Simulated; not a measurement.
# ZnS: lattice thermal conductivity, full xx against temperature, fitted and tested on a withheld row

The database entry behind the starting cell differs from later determinations by our own check (about 0.1 % short), so it need not match the best structure at ambient conditions.

System: ZnS, 1 Zn and 1 S in the cell, space group F-43m. Cell as run: a = 3.745, b = 3.745, c = 3.745 Å, angles 60.0, 60.0, 60.0°, 2 atoms. From the study “ZnS (F-43m): lattice thermal conductivity”.

Method: DFT LDA, scalar-relativistic, plane waves, PAW; PAW set soft_1. Settings shared by all rows: cutoff 420 eV, 8×8×8 k-mesh, fixed occupations, search for lower states off, third order supercell 4×4×4, pair cutoff 4.542 Å, distances inside cutoff 3, atoms in the supercell 128, q-mesh of the transport sums 21×21×21, isotopes natural, dipole term asked on, 8×8×8 q-mesh, PAW set soft 1. The program's warnings: phonon interpolation lacks quadrupole term and rigid motions undeclared. A measured thermal conductivity near room temperature is 27 W/m/K (arXiv:1611.05714); the calculated 66.4 W/m/K differs by +146 %. The relaxed cell is 6 % smaller in volume than the database cell, which stiffens most phonons and usually raises κ; no run here tested that. Four-phonon, defect and boundary scattering, which are left out, would lower the calculated value; thermal expansion is left out too. The conductivities include the coherence part between close branches; the shares for grains, isotopes, branches and paths are of the relaxation-time populations alone.

Computed values, one withheld:

```csv
temperature (K),"lattice thermal conductivity, full xx (W/m/K)"
100,198.6
150,126.4
200,95.4
300,66.4
400,51.9
500,42.9
600,?
800,28.5
```

Q: Choose a law, fit it, and give the withheld lattice thermal conductivity, full xx (temperature = 600 K).

**Law.** When phonons scatter mainly on other phonons, their number grows with T and κ falls roughly as 1/T at high temperature, a straight line of ln κ against ln T. Only rows from 300 K up are used. In symbols, ln κ = c0 + c1 ln T, with lattice thermal conductivity, full xx in W/m/K.

**Fit.** Least squares on 4 rows: the means are 6.14863 for ln T and 3.81345 for ln κ; the sums about the means are Sxx = 0.514179 and Sxy = -0.44343. So c1 = Sxy/Sxx = -0.8624 and c0 = 3.81345 − c1 × 6.14863 = 9.116.

```csv
temperature (K),ln T,ln κ,computed,fit,computed − fit
300,5.7038,4.1957,66.4,66.49,-0.09
400,5.9915,3.9493,51.9,51.88,0.02
500,6.2146,3.7589,42.9,42.80,0.10
800,6.6846,3.3499,28.5,28.54,-0.04
```

The exponent is c1 = -0.862, against −1 for the simple law.

**Prediction.** At temperature = 600 K, ln T = 6.3969, the fit gives ln κ = 3.5993, so the law predicts 36.57 W/m/K. The computed value is 36.6 W/m/K, within one unit of its last digit of the prediction. The row lies between fitted rows, so this is an interpolation.

Run time: 7.7 min on 1 × NVIDIA GB200 (shared by up to 2 runs) with 18 threads of Arm Neoverse V2, shared host (finite-displacement phonons and thermal conductivity, LDA, ZnS, 2 atoms in the unit cell, k-mesh 8×8×8, cutoff 420 eV, q-mesh 8×8×8, third-order supercell 4×4×4, dense mesh 21×21×21).

[Logs are printed without paths, hosts, clocks, repeated set-up lines and the standing remarks that a program may print on its own settings, such as how far it seeks lower states.]

[Hosts, paths, dates, database ids (printed as entryN), source tags and the programs' standing remarks are cut or masked in the printed files.]

[A step with changed settings may run another functional than the one named; its input shows which.]
